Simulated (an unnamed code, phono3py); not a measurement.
# LiH (Fm-3m): solver, mesh and scattering choices in phono3py, part 2 of 2

The second- and third-order constants of LiH come from an earlier supercell run; what does phono3py make of them?

What experiment has found for this phase:
- thermal conductivity 15 W/m/K near room temperature (given in “Combining the AFLOW GIBBS and Elastic Libraries to efficiently and robustly screen thermo-mechanical properties of solids”, 2017, arXiv:1611.05714)
- thermal conductivity 15 W/m/K near room temperature (given in “Predicting the lattice thermal conductivity of solids by solving the Boltzmann transport equation: AFLOW - AAPL an automated, accurate and efficient framework”, 2017, arXiv:1611.05481)

phono3py 4.10.0; DFT LDA, scalar-relativistic, plane waves, PAW; phono3py on the unnamed code's force constants.

So far, κ at 300 K (W/m/K): step 2 (relaxation-time solution) 29.1; step 4 (q-mesh of the transport sums 5×5×5) 22.3; step 5 (q-mesh of the transport sums 9×9×9) 25.2; step 6 (q-mesh of the transport sums 13×13×13) 27.6; step 7 (q-mesh of the transport sums 19×19×19) 28.9.

The database entry behind the starting cell differs from later determinations by our own check (the deuteride, about 0.2 % short), so it need not match the best structure at ambient conditions.

### 9. Direct solution of the linearised equation, third order supercell 4×4×4, supercell 8×8×8

Solving the linearised equation directly keeps the heat that normal processes pass on between modes; it is dearer, so the mesh may be smaller.

This step: DFT LDA, scalar-relativistic, plane waves, PAW; phono3py on the unnamed code's force constants (phono3py 4.10.0).

File phono3py.yaml:

```yaml
phono3py:
  version: "4.10.0"
  frequency_unit_conversion_factor: 15.633302
  symmetry_tolerance: 1.00000e-05

physical_unit:
  atomic_mass: "AMU"
  length: "angstrom"

space_group:
  type: "Fm-3m"
  number: 225
  Hall_symbol: "-F 4 2 3"

primitive_matrix:
- [  1.000000000000000,  0.000000000000000,  0.000000000000000 ]
- [  0.000000000000000,  1.000000000000000,  0.000000000000000 ]
- [  0.000000000000000,  0.000000000000000,  1.000000000000000 ]

supercell_matrix:
- [   4,   0,   0 ]
- [   0,   4,   0 ]
- [   0,   0,   4 ]

# [primitive_cell block left out]
unit_cell:
  lattice:
  - [     0.000000000000000,     1.954463756000000,     1.954463756000000 ] # a
  - [     1.954463756000000,     0.000000000000000,     1.954463756000000 ] # b
  - [     1.954463756000000,     1.954463756000000,     0.000000000000000 ] # c
  points:
  - symbol: Li # 1
    coordinates: [  0.000000000000000,  0.000000000000000,  0.000000000000000 ]
    mass: 6.940000
    reduced_to: 1
  - symbol: H # 2
    coordinates: [  0.500000000000000,  0.500000000000000,  0.500000000000000 ]
    mass: 1.008000
    reduced_to: 2

# [supercell block left out]
phonon_supercell_matrix:
- [   8,   0,   0 ]
- [   0,   8,   0 ]
- [   0,   0,   8 ]

# [phonon_primitive_cell block left out]
# [phonon_supercell block left out]
nac:
  born_effective_charge:
  - # 1 (Li)
    - [  1.024520856244685,  0.000000000000000,  0.000000000000000 ]
    - [  0.000000000000000,  1.024520856244686,  0.000000000000000 ]
    - [  0.000000000000000,  0.000000000000000,  1.024520856244685 ]
  - # 2 (H)
    - [ -1.024520856244685,  0.000000000000000,  0.000000000000000 ]
    - [  0.000000000000000, -1.024520856244686,  0.000000000000000 ]
    - [  0.000000000000000,  0.000000000000000, -1.024520856244685 ]
  dielectric_constant:
    - [  4.980775477389340,  0.000000000000000,  0.000000000000000 ]
    - [  0.000000000000000,  4.980775477389341,  0.000000000000000 ]
    - [  0.000000000000000,  0.000000000000000,  4.980775477389341 ]
  unit_conversion_factor: 14.399645
```

The run is started by

```console
> phono3py phono3py.yaml --mesh 19 19 19 --lbte --isotope --ts 100 300
```

What it wrote:

```text
[banner, memory and clock lines left out]
Rust backend (phonors) using rayon (8 threads).
Running in phono3py.load mode.
Spglib version 2.8.0
----------------------------- General settings -----------------------------
Run mode: conductivity-LBTE
HDF5 data compression filter: gzip
Crystal structure was read from "phono3py.yaml".
Supercell (dim): [4 4 4]
Phonon supercell (dim-fc2): [8 8 8]
Primitive matrix:
  [1. 0. 0.]
  [0. 1. 0.]
  [0. 0. 1.]
Spacegroup: Fm-3m (225)
Use -v option to watch primitive cell, unit cell, and supercell structures.
NAC parameters were read from "phono3py.yaml".
fc3 was read from "fc3.hdf5".
fc2 was read from "fc2.hdf5".
----------------------------- Force constants ------------------------------
Max drift of fc3: 0.00000000 (zzz) 0.00000000 (zzz) 0.00000000 (zzz)
Max drift of fc2: 0.00000000 (yy) 0.00000000 (yy)
--------------------------- Calculation settings ---------------------------
Non-analytical term correction (NAC): True
NAC unit conversion factor:  14.39964
BZ integration: Tetrahedron-method
Temperatures: 100.0  300.0
Cutoff frequency: 0.01
Mesh sampling: [ 19 19 19 ]
Generating grid system ... [ 19 19 19 ]
fc3-r2q-transformation over three atoms: True
--------------------------- Phonon calculations ----------------------------
  PRB 50, 13035(R) (1994), PRB 55, 10355 (1997)
  G-cutoff distance: 1.69, Number of G-points: 307, Lambda: 0.39
Running harmonic phonon calculations...
------------------- Lattice thermal conductivity (LBTE) -------------------
Running heat capacity calculations...
Running velocity calculations...
Running isotope scattering calculations with tetrahedron method...
======================= Grid point 0 (1/220) =======================
q-point: ( 0.00  0.00  0.00)
Boundary mean free path (millimeter): 1000.000
Mass variance parameters: 1.46e-03 1.15e-04
Number of triplets: 220
Frequency     group velocity (x, y, z)     |gv|
   0.000   (   0.000    0.000    0.000)    0.000
   0.000   (   0.000    0.000    0.000)    0.000
   0.000   (   0.000    0.000    0.000)    0.000
  19.396   (   0.000    0.000    0.000)    0.000
  19.396   (   0.000    0.000    0.000)    0.000
  19.396   (   0.000    0.000    0.000)    0.000
======================= Grid point 1 (2/220) =======================
q-point: ( 0.05  0.00  0.00)
Boundary mean free path (millimeter): 1000.000
Mass variance parameters: 1.46e-03 1.15e-04
Number of triplets: 670
Frequency     group velocity (x, y, z)     |gv|
   1.684   ( -40.376   40.376   40.376)   69.934
   1.684   ( -40.376   40.376   40.376)   69.934
   2.584   ( -63.209   63.209   63.209)  109.482
  19.759   ( -17.268   17.268   17.268)   29.909
  19.759   ( -17.268   17.268   17.268)   29.909
  32.983   (  -1.903    1.903    1.903)    3.296
[217 grid points left out]
======================= Grid point 1647 (220/220) =======================
q-point: (-0.26  0.47  0.21)
Boundary mean free path (millimeter): 1000.000
Mass variance parameters: 1.46e-03 1.15e-04
Number of triplets: 1810
Frequency     group velocity (x, y, z)     |gv|
  11.043   (  19.088    4.389    0.000)   19.586
  12.091   ( -20.067   17.427    0.000)   26.578
  12.178   (   3.062  -19.360   -0.000)   19.600
  27.238   (  18.826    5.919    0.000)   19.734
  28.706   ( -20.230   30.646    0.000)   36.720
  28.970   (   5.454  -33.083   -0.000)   33.529
=================== End of collection of collisions ===================
- Collision matrix shape (1, 2, 220, 6, 3, 220, 6, 3)
- Averaging collision matrix elements by phonon degeneracy [0.051s]
- Making collision matrix symmetric (Rust) [0.005s]
Diagonalize by scipy.linalg.lapack.dsyev sum=5.8e+02 d=0.0e+00 [77.089s]
Pinv by ignoring 1026/3960 dims under abs(eig)<1.0e-08 (np.dot) [0.012s]
----------- Thermal conductivity (W/m-k) with tetrahedron method -----------
#  T(K)        xx         yy         zz         yz         xz         xy
  100.0     125.377    125.377    125.377      0.000     -0.000     -0.000
  (RTA)     118.159    118.159    118.159      0.000     -0.000     -0.000
Diagonalize by scipy.linalg.lapack.dsyev sum=9.7e+02 d=-2.3e-13 [77.690s]
Pinv by ignoring 1026/3960 dims under abs(eig)<1.0e-08 (np.dot) [0.020s]
#  T(K)        xx         yy         zz         yz         xz         xy
  300.0      31.345     31.345     31.345      0.000     -0.000     -0.000
  (RTA)      28.872     28.872     28.872      0.000     -0.000     -0.000
Thermal conductivity related properties were written into
"kappa-m191919.hdf5".
Eigenvalues of collision matrix were written into "coleigs-m191919.hdf5"
Summary of calculation was written in "phono3py.yaml".
```

Run time: 4.9 min. Hardware: 8 threads of Arm Neoverse V1, shared host; peak memory 0.7 GiB; 18 min of CPU time.

This step gave:

```yaml
kappa_at_300_k: 31.34 W/m/K
kappa_xx_yy_zz_at_300_k: 31.34, 31.34, 31.34 W/m/K
```

W/m/K. Kappa, by row:

| T (K) | xx | yy | zz | yz | xz | xy | RTA mean |
| --- | --- | --- | --- | --- | --- | --- | --- |
| 100 | 125.4 | 125.4 | 125.4 | 0 | 0 | 0 | 118.2 |
| 300 | 31.34 | 31.34 | 31.34 | 0 | 0 | 0 | 28.87 |

On this mesh the direct solution gives 31.3 W/(m K) at 300 K, against 28.9 in the relaxation-time approximation.

### 10. Two-phonon phase space, third order supercell 4×4×4, supercell 8×8×8

The two-phonon density of states counts the channels open to a mode, without matrix elements.

phono3py.yaml is that of step 9.

The run is started by

```console
> phono3py phono3py.yaml --mesh 31 31 31 --jdos --gp 0 --num-freq-points 80
```

What it wrote:

```text
[banner, memory and clock lines left out]
Rust backend (phonors) using rayon (8 threads).
Running in phono3py.load mode.
Spglib version 2.8.0
----------------------------- General settings -----------------------------
Run mode: jdos
HDF5 data compression filter: gzip
Crystal structure was read from "phono3py.yaml".
Supercell (dim): [4 4 4]
Phonon supercell (dim-fc2): [8 8 8]
Primitive matrix:
  [1. 0. 0.]
  [0. 1. 0.]
  [0. 0. 1.]
Spacegroup: Fm-3m (225)
Use -v option to watch primitive cell, unit cell, and supercell structures.
NAC parameters were read from "phono3py.yaml".
fc3 was read from "fc3.hdf5".
fc2 was read from "fc2.hdf5".
----------------------------- Force constants ------------------------------
Max drift of fc3: 0.00000000 (zzz) 0.00000000 (zzz) 0.00000000 (zzz)
Max drift of fc2: 0.00000000 (yy) 0.00000000 (yy)
--------------------------- Calculation settings ---------------------------
Non-analytical term correction (NAC): True
NAC unit conversion factor:  14.39964
BZ integration: Tetrahedron-method
Cutoff frequency: 0.01
Number of frequency sampling points: 80
Mesh sampling: [ 31 31 31 ]
Generating grid system ... [ 31 31 31 ]
  PRB 50, 13035(R) (1994), PRB 55, 10355 (1997)
  G-cutoff distance: 1.69, Number of G-points: 307, Lambda: 0.39
--------------------------------- Joint DOS ---------------------------------
Running harmonic phonon calculations...
======================= Grid point 0 (1/1) =======================
q-point: ( 0.00  0.00  0.00)
Number of triplets: 816
Frequency
   0.000
   0.000
   0.000
  19.396
  19.396
  19.396
Tetrahedron method is used.
Calculations at 80 frequency points are divided into 8 batches.
1/8: [ 1  2  3  4  5  6  7  8  9 10]
2/8: [11 12 13 14 15 16 17 18 19 20]
3/8: [21 22 23 24 25 26 27 28 29 30]
4/8: [31 32 33 34 35 36 37 38 39 40]
5/8: [41 42 43 44 45 46 47 48 49 50]
6/8: [51 52 53 54 55 56 57 58 59 60]
7/8: [61 62 63 64 65 66 67 68 69 70]
8/8: [71 72 73 74 75 76 77 78 79 80]
JDOS is written into "jdos-m313131-g0.dat".
```

The job ended after 17 s (8 threads; peak memory 0.59 GiB).

Table of joint density of states at Gamma by frequency; read off at these points:

| frequency (THz) | absorption class (1/THz) | decay class (1/THz) |
| --- | --- | --- |
| 0.0 | 0 | 0 |
| 0.8 | 2.40 | 1.7e-4 |
| 1.7 | 1.39 | 6.7e-4 |
| 3.4 | 2.05 | 0.00419 |
| 5.1 | 1.43 | 0.0103 |
| 7.6 | 0.493 | 0.0271 |
| 9.3 | 0.377 | 0.0453 |
| 11.0 | 0.694 | 0.0722 |
| 11.8 | 1.57 | 0.0900 |
| 12.7 | 1.11 | 0.112 |
| 14.4 | 0.675 | 0.175 |
| 16.1 | 6.23 | 0.280 |
| 17.7 | 1.31 | 0.529 |
| 19.4 | 0.511 | 0.777 |
| 22.0 | 0.715 | 0.727 |
| 23.6 | 0.488 | 1.33 |
| 25.3 | 0.249 | 0.165 |
| 27.0 | 0.124 | 0.307 |
| 28.7 | 0.0564 | 0.278 |
| 30.4 | 0.0184 | 0.347 |
| 32.1 | 0 | 0.516 |
| 34.6 | 0 | 1.36 |
| 36.3 | 0 | 1.35 |
| 38.0 | 0 | 1.12 |
| 39.7 | 0 | 1.80 |
| 41.4 | 0 | 2.56 |
| 43.1 | 0 | 0.285 |
| 44.8 | 0 | 0.880 |
| 47.3 | 0 | 0.299 |
| 49.0 | 0 | 0.309 |
| 50.7 | 0 | 0.654 |
| 52.4 | 0 | 0.509 |
| 54.0 | 0 | 0.433 |
| 55.7 | 0 | 0.529 |
| 57.4 | 0 | 1.18 |
| 59.1 | 0 | 0.0367 |
| 61.6 | 0 | 0.139 |
| 63.3 | 0 | 0.180 |
| 65.0 | 0 | 0.162 |
| 66.7 | 0 | 0 |

The most distinct maxima of the joint density of states at Gamma (absorption class) lie at 0.8, 3.4, 11.8 and 16.1 THz, the highest at 16.1 THz.

### 11. An input with a fault, third order supercell 4×4×4, supercell 8×8×8

This input was changed on purpose, to see how the program answers.

phono3py.yaml is that of step 10.

The run is started by

```console
> phono3py phono3py.yaml --mesh 11 11 11 --br --sigma 0.001 --ts 300
```

What it wrote:

```text
[banner, memory and clock lines left out]
Rust backend (phonors) using rayon (8 threads).
Running in phono3py.load mode.
Spglib version 2.8.0
----------------------------- General settings -----------------------------
Run mode: conductivity-RTA
HDF5 data compression filter: gzip
Crystal structure was read from "phono3py.yaml".
Supercell (dim): [4 4 4]
Phonon supercell (dim-fc2): [8 8 8]
Primitive matrix:
  [1. 0. 0.]
  [0. 1. 0.]
  [0. 0. 1.]
Spacegroup: Fm-3m (225)
Use -v option to watch primitive cell, unit cell, and supercell structures.
NAC parameters were read from "phono3py.yaml".
fc3 was read from "fc3.hdf5".
fc2 was read from "fc2.hdf5".
----------------------------- Force constants ------------------------------
Max drift of fc3: 0.00000000 (zzz) 0.00000000 (zzz) 0.00000000 (zzz)
Max drift of fc2: 0.00000000 (yy) 0.00000000 (yy)
--------------------------- Calculation settings ---------------------------
Non-analytical term correction (NAC): True
NAC unit conversion factor:  14.39964
BZ integration: Smearing=0.001
Temperature:  300.0
Cutoff frequency: 0.01
Mesh sampling: [ 11 11 11 ]
Generating grid system ... [ 11 11 11 ]
fc3-r2q-transformation over three atoms: True
--------------------------- Phonon calculations ----------------------------
  PRB 50, 13035(R) (1994), PRB 55, 10355 (1997)
  G-cutoff distance: 1.69, Number of G-points: 307, Lambda: 0.39
Running harmonic phonon calculations...
-------------------- Lattice thermal conductivity (RTA) --------------------
Running heat capacity calculations...
Running velocity calculations...
======================= Grid point 0 (1/56) =======================
q-point: ( 0.00  0.00  0.00)
Boundary mean free path (millimeter): 1000.000
Number of triplets: 56
Frequency     group velocity (x, y, z)     |gv|
   0.000   (   0.000    0.000    0.000)    0.000
   0.000   (   0.000    0.000    0.000)    0.000
   0.000   (   0.000    0.000    0.000)    0.000
  19.396   (   0.000    0.000    0.000)    0.000
  19.396   (   0.000    0.000    0.000)    0.000
  19.396   (   0.000    0.000    0.000)    0.000
======================= Grid point 1 (2/56) =======================
q-point: ( 0.09  0.00  0.00)
Boundary mean free path (millimeter): 1000.000
Number of triplets: 146
Frequency     group velocity (x, y, z)     |gv|
   2.826   ( -37.314   37.314   37.314)   64.629
   2.826   ( -37.314   37.314   37.314)   64.629
   4.413   ( -61.164   61.164   61.164)  105.939
  20.398   ( -25.366   25.366   25.366)   43.935
  20.398   ( -25.366   25.366   25.366)   43.935
  33.057   (  -3.020    3.020    3.020)    5.230
[53 grid points left out]
======================= Grid point 310 (56/56) =======================
q-point: (-0.27  0.45  0.18)
Boundary mean free path (millimeter): 1000.000
Number of triplets: 366
Frequency     group velocity (x, y, z)     |gv|
  10.805   (  22.791    6.730    0.000)   23.764
  12.231   (   5.178  -19.031   -0.000)   19.723
  12.236   ( -25.068   15.732    0.000)   29.595
  26.975   (  25.270   10.653    0.000)   27.423
  28.806   ( -27.826   27.208    0.000)   38.918
  29.059   (   9.331  -32.706   -0.000)   34.011
=================== End of collection of collisions ===================
----------- Thermal conductivity (W/m-k) for sigma=0.001 -----------
#  T(K)        xx         yy         zz         yz         xz         xy
  300.0  238209224.390 238209224.390 238209224.390      0.000     -0.000     -0.000

Thermal conductivity related properties and sigma 0.001
were written into "kappa-m111111-s0.001.hdf5".
Summary of calculation was written in "phono3py.yaml".
```

The job ended after 21 s (8 threads; peak memory 0.59 GiB).

The run finished. A setting was moved off its sound value on purpose, so it serves as a test and not as the result.

The fault put into the input: a Gaussian far narrower than the mesh, no isotopes, with which κ at 300 K comes out at 2.4e8 W/(m K).

### 12. What came out

```yaml
kappa_at_300_k_rta_natural_isotopes_mesh_27x27x27: 29.1 W/m/K
kappa_at_300_k_lbte_mesh_19x19x19: 31.3 W/m/K
```

What this shows: On these constants κ of LiH at 300 K is 29.1 W/(m K) in the base run, by relaxation time. The full solution gives 31.3 W/(m K) (phono3py, mesh 19×19×19). On the same constants and mesh the unnamed code's figure, which includes its coherence part, and phono3py's, which doesn't, differ by up to 1.8 %; no usable coherence part from phono3py is at hand on this mesh. The last step of the mesh series (13 to 19) moves κ at 300 K by +4.4 %, while the coarsest mesh gives 77 % of the densest value. Normal processes make 63 % of the three-phonon scattering at 300 K, weighting modes by their heat capacity. A measured thermal conductivity near room temperature is 15 W/m/K (arXiv:1611.05714); the calculated 31.3 W/m/K differs by +109 %. The relaxed cell is 12 % smaller in volume than the database cell, which stiffens most phonons and usually raises κ; no run here tested that. Four-phonon, defect and boundary scattering, which are left out, would lower the calculated value; thermal expansion is left out too. The cell of these runs is 12 % smaller in volume than the database cell; frequencies and all that rests on them shift with it.

[Logs are printed without paths, hosts, clocks, repeated set-up lines and the standing remarks that a program may print on its own settings, such as how far it seeks lower states.]

[Hosts, paths, dates, database ids (printed as entryN), source tags and the programs' standing remarks are cut or masked in the printed files.]

[A step with changed settings may run another functional than the one named; its input shows which.]

[Pressures of single members of a volume series are the stress at the run's cutoff; with an incomplete basis they can lie off −dE/dV of the same runs, and they are not shown converged.]
